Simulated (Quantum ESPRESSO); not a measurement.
# MnAs: a ladder in the functional

Aim: see how far moments and order energies of MnAs move with the functional, and what each rung costs.

Main program and level: Quantum ESPRESSO 7.5; LDA; plane waves with GBRV 1.5 LDA potentials, no spin-orbit coupling (settings of the first rung).

Most raw output is cut from this account.

The database entry behind the starting cell differs from later determinations by our own check (0.1 to 0.3 % short, probably kX units), so it need not match the best structure at ambient conditions.

## 1. Starting point

It takes space group P6_3/mmc (No. 194, hexagonal). The conventional cell has a = 3.710 Å, b = 3.710 Å, c = 5.691 Å, α = 90.00°, β = 90.00°, γ = 120.00°. Nearest to Mn lie 6 As at 2.57 Å and 2 Mn at 2.85 Å. Nearest to As lie 6 Mn at 2.57 Å. Farther neighbours are not listed.

The cell comes from the Crystallography Open Database.

## 2. Rung 1, start ferro ++

Input file pw.in:

```
&CONTROL
  calculation = 'scf'
  prefix = 'pwscf'
  outdir = './tmp'
  pseudo_dir = './pseudo'
  disk_io = 'nowf'
  tprnfor = .true.
  tstress = .true.
/
&SYSTEM
  ibrav = 0
  celldm(1) = 8
  nat = 4
  ntyp = 2
  ecutwfc = 40
  ecutrho = 280
  nbnd = 32
  occupations = 'smearing'
  smearing = 'fd'
  degauss = 0.00734986
  nspin = 2
  starting_magnetization(1) = 0.2333
  starting_magnetization(2) = 0
/
&ELECTRONS
  conv_thr = 8d-09
  electron_maxstep = 150
  mixing_beta = 0.3
/
ATOMIC_SPECIES
Mn     54.9380 mn_lda_v1.5.uspp.F.UPF
As     74.9216 as_lda_v1.uspp.F.UPF
CELL_PARAMETERS alat
   0.8763604902952    0.0000000000000    0.0000000000000
  -0.4381802451476    0.7589504474591    0.0000000000000
   0.0000000000000    0.0000000000000    1.3443039219057
ATOMIC_POSITIONS crystal
Mn      0.0000000000    0.0000000000    0.0000000000
Mn      0.0000000000    0.0000000000    0.5000000000
As      0.3333333333    0.6666666667    0.2500000000
As      0.6666666667    0.3333333333    0.7500000000
K_POINTS automatic
8 8 8 0 0 0
```

Started as:

```bash
OMP_NUM_THREADS=1 mpirun -n 2 pw.x -nk 2 -in pw.in > pw.out
```

It took 38 s on 2 MPI ranks of Intel Xeon 6975P-C (Granite Rapids), shared host; peak memory 0.36 GiB; 75 s of CPU time.

Spin moment in the atom's sphere by atom:

| atom | spin moment in the atom's sphere (μB) |
| --- | --- |
| Mn1 | 2.95 |
| Mn2 | 2.95 |
| As3 | -0.11 |
| As4 | -0.11 |

Numbers from this step:

| Property | Result |
| --- | --- |
| magnetization | 5.901 μB |
| final state | ferromagnetic |

## 3. Rung 1, start antiferro +-

Changes to pw.in since step 2:

```diff
@@ -13,6 +13,6 @@
   nat = 4
-  ntyp = 2
+  ntyp = 3
   ecutwfc = 40
   ecutrho = 280
-  nbnd = 32
+  nbnd = 28
   occupations = 'smearing'
@@ -22,3 +22,4 @@
   starting_magnetization(1) = 0.2333
-  starting_magnetization(2) = 0
+  starting_magnetization(2) = -0.2333
+  starting_magnetization(3) = 0
 /
@@ -30,3 +31,4 @@
 ATOMIC_SPECIES
-Mn     54.9380 mn_lda_v1.5.uspp.F.UPF
+Mn1    54.9380 mn_lda_v1.5.uspp.F.UPF
+Mn2    54.9380 mn_lda_v1.5.uspp.F.UPF
 As     74.9216 as_lda_v1.uspp.F.UPF
@@ -37,4 +39,4 @@
 ATOMIC_POSITIONS crystal
-Mn      0.0000000000    0.0000000000    0.0000000000
-Mn      0.0000000000    0.0000000000    0.5000000000
+Mn1     0.0000000000    0.0000000000    0.0000000000
+Mn2     0.0000000000    0.0000000000    0.5000000000
 As      0.3333333333    0.6666666667    0.2500000000
```

Elapsed: 49 s, on 2 MPI ranks; peak memory 0.38 GiB.

Spin moment in the atom's sphere by atom:

```
atom  spin moment in the atom's sphere (μB)
 Mn1                                   2.80
 Mn2                                  -2.80
 As3                                   0.00
 As4                                   0.00
```

Numbers from this step:

| Quantity | Value |
| --- | --- |
| magnetization | 0 μB |
| final state | antiferromagnetic |

## 4. Rung 2, start ferro ++

Input file pw.in:

```
&CONTROL
  calculation = 'scf'
  prefix = 'pwscf'
  outdir = './tmp'
  pseudo_dir = './pseudo'
  disk_io = 'nowf'
  tprnfor = .true.
  tstress = .true.
/
&SYSTEM
  ibrav = 0
  celldm(1) = 8
  nat = 4
  ntyp = 2
  ecutwfc = 40
  ecutrho = 280
  nbnd = 32
  occupations = 'smearing'
  smearing = 'fd'
  degauss = 0.00734986
  nspin = 2
  starting_magnetization(1) = 0.2333
  starting_magnetization(2) = 0
/
&ELECTRONS
  conv_thr = 8d-09
  electron_maxstep = 150
  mixing_beta = 0.3
/
ATOMIC_SPECIES
Mn     54.9380 mn_pbesol_v1.5.uspp.F.UPF
As     74.9216 as_pbesol_v1.uspp.F.UPF
CELL_PARAMETERS alat
   0.8763604902952    0.0000000000000    0.0000000000000
  -0.4381802451476    0.7589504474591    0.0000000000000
   0.0000000000000    0.0000000000000    1.3443039219057
ATOMIC_POSITIONS crystal
Mn      0.0000000000    0.0000000000    0.0000000000
Mn      0.0000000000    0.0000000000    0.5000000000
As      0.3333333333    0.6666666667    0.2500000000
As      0.6666666667    0.3333333333    0.7500000000
K_POINTS automatic
8 8 8 0 0 0
```

It took 37 s on 2 MPI ranks; peak memory 0.36 GiB; 74 s of CPU time.

Numbers from this step:

```yaml
magnetization: 6.223 μB
final_state: ferromagnetic
largest_moment: 3.128 μB
```

## 5. Rung 2, start antiferro +-

Changes to pw.in since step 4:

```diff
@@ -13,6 +13,6 @@
   nat = 4
-  ntyp = 2
+  ntyp = 3
   ecutwfc = 40
   ecutrho = 280
-  nbnd = 32
+  nbnd = 28
   occupations = 'smearing'
@@ -22,3 +22,4 @@
   starting_magnetization(1) = 0.2333
-  starting_magnetization(2) = 0
+  starting_magnetization(2) = -0.2333
+  starting_magnetization(3) = 0
 /
@@ -30,3 +31,4 @@
 ATOMIC_SPECIES
-Mn     54.9380 mn_pbesol_v1.5.uspp.F.UPF
+Mn1    54.9380 mn_pbesol_v1.5.uspp.F.UPF
+Mn2    54.9380 mn_pbesol_v1.5.uspp.F.UPF
 As     74.9216 as_pbesol_v1.uspp.F.UPF
@@ -37,4 +39,4 @@
 ATOMIC_POSITIONS crystal
-Mn      0.0000000000    0.0000000000    0.0000000000
-Mn      0.0000000000    0.0000000000    0.5000000000
+Mn1     0.0000000000    0.0000000000    0.0000000000
+Mn2     0.0000000000    0.0000000000    0.5000000000
 As      0.3333333333    0.6666666667    0.2500000000
```

Run time: 47 s. Hardware: 2 MPI ranks; peak memory 0.38 GiB; 94 s of CPU time.

Read from the output:

| Item | Value |
| --- | --- |
| magnetization | 0 μB |
| final state | antiferromagnetic |
| largest moment | 2.992 μB |

## 6. Rung 3, start ferro ++

Input file pw.in:

```
&CONTROL
  calculation = 'scf'
  prefix = 'pwscf'
  outdir = './tmp'
  pseudo_dir = './pseudo'
  disk_io = 'nowf'
  tprnfor = .true.
  tstress = .true.
/
&SYSTEM
  ibrav = 0
  celldm(1) = 8
  nat = 4
  ntyp = 2
  ecutwfc = 40
  ecutrho = 280
  nbnd = 32
  occupations = 'smearing'
  smearing = 'fd'
  degauss = 0.00734986
  nspin = 2
  starting_magnetization(1) = 0.2333
  starting_magnetization(2) = 0
/
&ELECTRONS
  conv_thr = 8d-09
  electron_maxstep = 150
  mixing_beta = 0.3
/
ATOMIC_SPECIES
Mn     54.9380 mn_pbe_v1.5.uspp.F.UPF
As     74.9216 as_pbe_v1.uspp.F.UPF
CELL_PARAMETERS alat
   0.8763604902952    0.0000000000000    0.0000000000000
  -0.4381802451476    0.7589504474591    0.0000000000000
   0.0000000000000    0.0000000000000    1.3443039219057
ATOMIC_POSITIONS crystal
Mn      0.0000000000    0.0000000000    0.0000000000
Mn      0.0000000000    0.0000000000    0.5000000000
As      0.3333333333    0.6666666667    0.2500000000
As      0.6666666667    0.3333333333    0.7500000000
K_POINTS automatic
8 8 8 0 0 0
```

Wall time 37 s (2 MPI ranks); peak memory 0.27 GiB.

Numbers from this step:

| Item | Value |
| --- | --- |
| magnetization | 6.261 μB |
| final state | ferromagnetic |
| largest moment | 3.157 μB |

## 7. Rung 3, start antiferro +-

Changes to pw.in since step 6:

```diff
@@ -13,6 +13,6 @@
   nat = 4
-  ntyp = 2
+  ntyp = 3
   ecutwfc = 40
   ecutrho = 280
-  nbnd = 32
+  nbnd = 28
   occupations = 'smearing'
@@ -22,3 +22,4 @@
   starting_magnetization(1) = 0.2333
-  starting_magnetization(2) = 0
+  starting_magnetization(2) = -0.2333
+  starting_magnetization(3) = 0
 /
@@ -30,3 +31,4 @@
 ATOMIC_SPECIES
-Mn     54.9380 mn_pbe_v1.5.uspp.F.UPF
+Mn1    54.9380 mn_pbe_v1.5.uspp.F.UPF
+Mn2    54.9380 mn_pbe_v1.5.uspp.F.UPF
 As     74.9216 as_pbe_v1.uspp.F.UPF
@@ -37,4 +39,4 @@
 ATOMIC_POSITIONS crystal
-Mn      0.0000000000    0.0000000000    0.0000000000
-Mn      0.0000000000    0.0000000000    0.5000000000
+Mn1     0.0000000000    0.0000000000    0.0000000000
+Mn2     0.0000000000    0.0000000000    0.5000000000
 As      0.3333333333    0.6666666667    0.2500000000
```

The job ended after 47 s (2 MPI ranks; peak memory 0.38 GiB).

This step gave:

```
magnetization  : 0 μB
final state    : antiferromagnetic
largest moment : 3.016 μB
```

## 8. Rung 4, start ferro ++

Changes to pw.in since step 7:

```diff
@@ -13,6 +13,7 @@
   nat = 4
-  ntyp = 3
+  ntyp = 2
   ecutwfc = 40
   ecutrho = 280
-  nbnd = 28
+  nbnd = 32
+  input_dft = 'wc'
   occupations = 'smearing'
@@ -22,4 +23,3 @@
   starting_magnetization(1) = 0.2333
-  starting_magnetization(2) = -0.2333
-  starting_magnetization(3) = 0
+  starting_magnetization(2) = 0
 /
@@ -31,4 +31,3 @@
 ATOMIC_SPECIES
-Mn1    54.9380 mn_pbe_v1.5.uspp.F.UPF
-Mn2    54.9380 mn_pbe_v1.5.uspp.F.UPF
+Mn     54.9380 mn_pbe_v1.5.uspp.F.UPF
 As     74.9216 as_pbe_v1.uspp.F.UPF
@@ -39,4 +38,4 @@
 ATOMIC_POSITIONS crystal
-Mn1     0.0000000000    0.0000000000    0.0000000000
-Mn2     0.0000000000    0.0000000000    0.5000000000
+Mn      0.0000000000    0.0000000000    0.0000000000
+Mn      0.0000000000    0.0000000000    0.5000000000
 As      0.3333333333    0.6666666667    0.2500000000
```

Wall time 37 s (2 MPI ranks); peak memory 0.36 GiB; 75 s of CPU time.

Read from the output:

```
magnetization  : 6.25 μB
final state    : ferromagnetic
largest moment : 3.142 μB
```

## 9. Rung 4, start antiferro +-

Changes to pw.in since step 8:

```diff
@@ -13,6 +13,6 @@
   nat = 4
-  ntyp = 2
+  ntyp = 3
   ecutwfc = 40
   ecutrho = 280
-  nbnd = 32
+  nbnd = 28
   input_dft = 'wc'
@@ -23,3 +23,4 @@
   starting_magnetization(1) = 0.2333
-  starting_magnetization(2) = 0
+  starting_magnetization(2) = -0.2333
+  starting_magnetization(3) = 0
 /
@@ -31,3 +32,4 @@
 ATOMIC_SPECIES
-Mn     54.9380 mn_pbe_v1.5.uspp.F.UPF
+Mn1    54.9380 mn_pbe_v1.5.uspp.F.UPF
+Mn2    54.9380 mn_pbe_v1.5.uspp.F.UPF
 As     74.9216 as_pbe_v1.uspp.F.UPF
@@ -38,4 +40,4 @@
 ATOMIC_POSITIONS crystal
-Mn      0.0000000000    0.0000000000    0.0000000000
-Mn      0.0000000000    0.0000000000    0.5000000000
+Mn1     0.0000000000    0.0000000000    0.0000000000
+Mn2     0.0000000000    0.0000000000    0.5000000000
 As      0.3333333333    0.6666666667    0.2500000000
```

It took 46 s on 2 MPI ranks; peak memory 0.38 GiB.

This step gave:

```
magnetization  : 0 μB
final state    : antiferromagnetic
largest moment : 3.003 μB
```

## 10. Rung 5, start ferro ++

Input file pw.in:

```
&CONTROL
  calculation = 'scf'
  prefix = 'pwscf'
  outdir = './tmp'
  pseudo_dir = './pseudo'
  disk_io = 'nowf'
  tprnfor = .true.
  tstress = .true.
/
&SYSTEM
  ibrav = 0
  celldm(1) = 8
  nat = 4
  ntyp = 2
  ecutwfc = 40
  ecutrho = 280
  nbnd = 32
  input_dft = 'revpbe'
  occupations = 'smearing'
  smearing = 'fd'
  degauss = 0.00734986
  nspin = 2
  starting_magnetization(1) = 0.2333
  starting_magnetization(2) = 0
/
&ELECTRONS
  conv_thr = 8d-09
  electron_maxstep = 150
  mixing_beta = 0.3
/
ATOMIC_SPECIES
Mn     54.9380 mn_pbe_v1.5.uspp.F.UPF
As     74.9216 as_pbe_v1.uspp.F.UPF
CELL_PARAMETERS alat
   0.8763604902952    0.0000000000000    0.0000000000000
  -0.4381802451476    0.7589504474591    0.0000000000000
   0.0000000000000    0.0000000000000    1.3443039219057
ATOMIC_POSITIONS crystal
Mn      0.0000000000    0.0000000000    0.0000000000
Mn      0.0000000000    0.0000000000    0.5000000000
As      0.3333333333    0.6666666667    0.2500000000
As      0.6666666667    0.3333333333    0.7500000000
K_POINTS automatic
8 8 8 0 0 0
```

Wall time 40 s (2 MPI ranks); peak memory 0.36 GiB.

Numbers from this step:

| Quantity | Value |
| --- | --- |
| magnetization | 6.322 μB |
| final state | ferromagnetic |
| largest moment | 3.190 μB |

## 11. Rung 5, start antiferro +-

Changes to pw.in since step 10:

```diff
@@ -13,6 +13,6 @@
   nat = 4
-  ntyp = 2
+  ntyp = 3
   ecutwfc = 40
   ecutrho = 280
-  nbnd = 32
+  nbnd = 28
   input_dft = 'revpbe'
@@ -23,3 +23,4 @@
   starting_magnetization(1) = 0.2333
-  starting_magnetization(2) = 0
+  starting_magnetization(2) = -0.2333
+  starting_magnetization(3) = 0
 /
@@ -31,3 +32,4 @@
 ATOMIC_SPECIES
-Mn     54.9380 mn_pbe_v1.5.uspp.F.UPF
+Mn1    54.9380 mn_pbe_v1.5.uspp.F.UPF
+Mn2    54.9380 mn_pbe_v1.5.uspp.F.UPF
 As     74.9216 as_pbe_v1.uspp.F.UPF
@@ -38,4 +40,4 @@
 ATOMIC_POSITIONS crystal
-Mn      0.0000000000    0.0000000000    0.0000000000
-Mn      0.0000000000    0.0000000000    0.5000000000
+Mn1     0.0000000000    0.0000000000    0.0000000000
+Mn2     0.0000000000    0.0000000000    0.5000000000
 As      0.3333333333    0.6666666667    0.2500000000
```

It took 49 s on 2 MPI ranks; peak memory 0.38 GiB.

This step gave:

```
magnetization  : 0 μB
final state    : antiferromagnetic
largest moment : 3.048 μB
```

## 12. Rung 6, start ferro ++

Input file pw.in:

```
&CONTROL
  calculation = 'scf'
  prefix = 'pwscf'
  outdir = './tmp'
  pseudo_dir = './pseudo'
  disk_io = 'nowf'
  tprnfor = .true.
  tstress = .true.
/
&SYSTEM
  ibrav = 0
  celldm(1) = 8
  nat = 4
  ntyp = 2
  ecutwfc = 40
  ecutrho = 280
  nbnd = 32
  input_dft = 'rpbe'
  occupations = 'smearing'
  smearing = 'fd'
  degauss = 0.00734986
  nspin = 2
  starting_magnetization(1) = 0.2333
  starting_magnetization(2) = 0
/
&ELECTRONS
  conv_thr = 8d-09
  electron_maxstep = 150
  mixing_beta = 0.3
/
ATOMIC_SPECIES
Mn     54.9380 mn_pbe_v1.5.uspp.F.UPF
As     74.9216 as_pbe_v1.uspp.F.UPF
CELL_PARAMETERS alat
   0.8763604902952    0.0000000000000    0.0000000000000
  -0.4381802451476    0.7589504474591    0.0000000000000
   0.0000000000000    0.0000000000000    1.3443039219057
ATOMIC_POSITIONS crystal
Mn      0.0000000000    0.0000000000    0.0000000000
Mn      0.0000000000    0.0000000000    0.5000000000
As      0.3333333333    0.6666666667    0.2500000000
As      0.6666666667    0.3333333333    0.7500000000
K_POINTS automatic
8 8 8 0 0 0
```

It took 38 s on 2 MPI ranks; peak memory 0.35 GiB; 76 s of CPU time.

This step gave:

```
magnetization  : 6.337 μB
final state    : ferromagnetic
largest moment : 3.200 μB
```

## 13. Rung 6, start antiferro +-

Changes to pw.in since step 12:

```diff
@@ -13,6 +13,6 @@
   nat = 4
-  ntyp = 2
+  ntyp = 3
   ecutwfc = 40
   ecutrho = 280
-  nbnd = 32
+  nbnd = 28
   input_dft = 'rpbe'
@@ -23,3 +23,4 @@
   starting_magnetization(1) = 0.2333
-  starting_magnetization(2) = 0
+  starting_magnetization(2) = -0.2333
+  starting_magnetization(3) = 0
 /
@@ -31,3 +32,4 @@
 ATOMIC_SPECIES
-Mn     54.9380 mn_pbe_v1.5.uspp.F.UPF
+Mn1    54.9380 mn_pbe_v1.5.uspp.F.UPF
+Mn2    54.9380 mn_pbe_v1.5.uspp.F.UPF
 As     74.9216 as_pbe_v1.uspp.F.UPF
@@ -38,4 +40,4 @@
 ATOMIC_POSITIONS crystal
-Mn      0.0000000000    0.0000000000    0.0000000000
-Mn      0.0000000000    0.0000000000    0.5000000000
+Mn1     0.0000000000    0.0000000000    0.0000000000
+Mn2     0.0000000000    0.0000000000    0.5000000000
 As      0.3333333333    0.6666666667    0.2500000000
```

The job ended after 49 s (2 MPI ranks; peak memory 0.29 GiB; 98 s of CPU time).

Read from the output:

```
magnetization  : 0 μB
final state    : antiferromagnetic
largest moment : 3.057 μB
```

## 14. The rungs together

Ladder, by row:

```
rung  functional       potentials  state from the first start  state from the second start  second less first (meV a seeded atom)  moment, first (μB)  moment, second (μB)  CPU time (s)
   1         LDA     GBRV 1.5 LDA               ferromagnetic            antiferromagnetic                                  57.29               2.946                2.796         171.5
   2      PBEsol  GBRV 1.5 PBEsol               ferromagnetic            antiferromagnetic                                  67.31               3.128                2.992         168.8
   3         PBE     GBRV 1.5 PBE               ferromagnetic            antiferromagnetic                                  66.89               3.157                3.016         167.3
   4          WC     GBRV 1.5 PBE               ferromagnetic            antiferromagnetic                                  66.97               3.142                3.003           166
   5      revPBE     GBRV 1.5 PBE               ferromagnetic            antiferromagnetic                                  68.47                3.19                3.048         178.8
   6        RPBE     GBRV 1.5 PBE               ferromagnetic            antiferromagnetic                                  68.83                 3.2                3.057         174.2
```

## 15. What came out

| Item | Value |
| --- | --- |
| range of the largest moment, first start | 2.95 to 3.20 μB; second start 2.80 to 3.06 μB |
| range of CPU time | 2.8 min to 3 min |
| range of the energy difference | 57.3 to 68.8 meV a seeded atom |

In words: For the first start the functionals give moments from 2.95 to 3.20 μB; all use the same cell, so differences in their own lattice constants don't enter. Rungs 4, 5 and 6 use pseudopotentials made with another functional. Energies are free energies at an electronic temperature of 1160 K, which lowers moments and differences where the moments are itinerant.

[Logs and program files are shortened in this print: banners, set-up blocks, solver, clock and traceback lines can be left out without a mark of their own.]

[Logs are printed without paths, hosts, clocks, repeated set-up lines and the standing remarks that a program may print on its own settings, such as how far it seeks lower states.]

[Hosts, paths, dates, database ids (printed as entryN), source tags and the programs' standing remarks are cut or masked in the printed files.]

[Where a cell is said to come from a database of computed structures, the database is the Materials Project.]
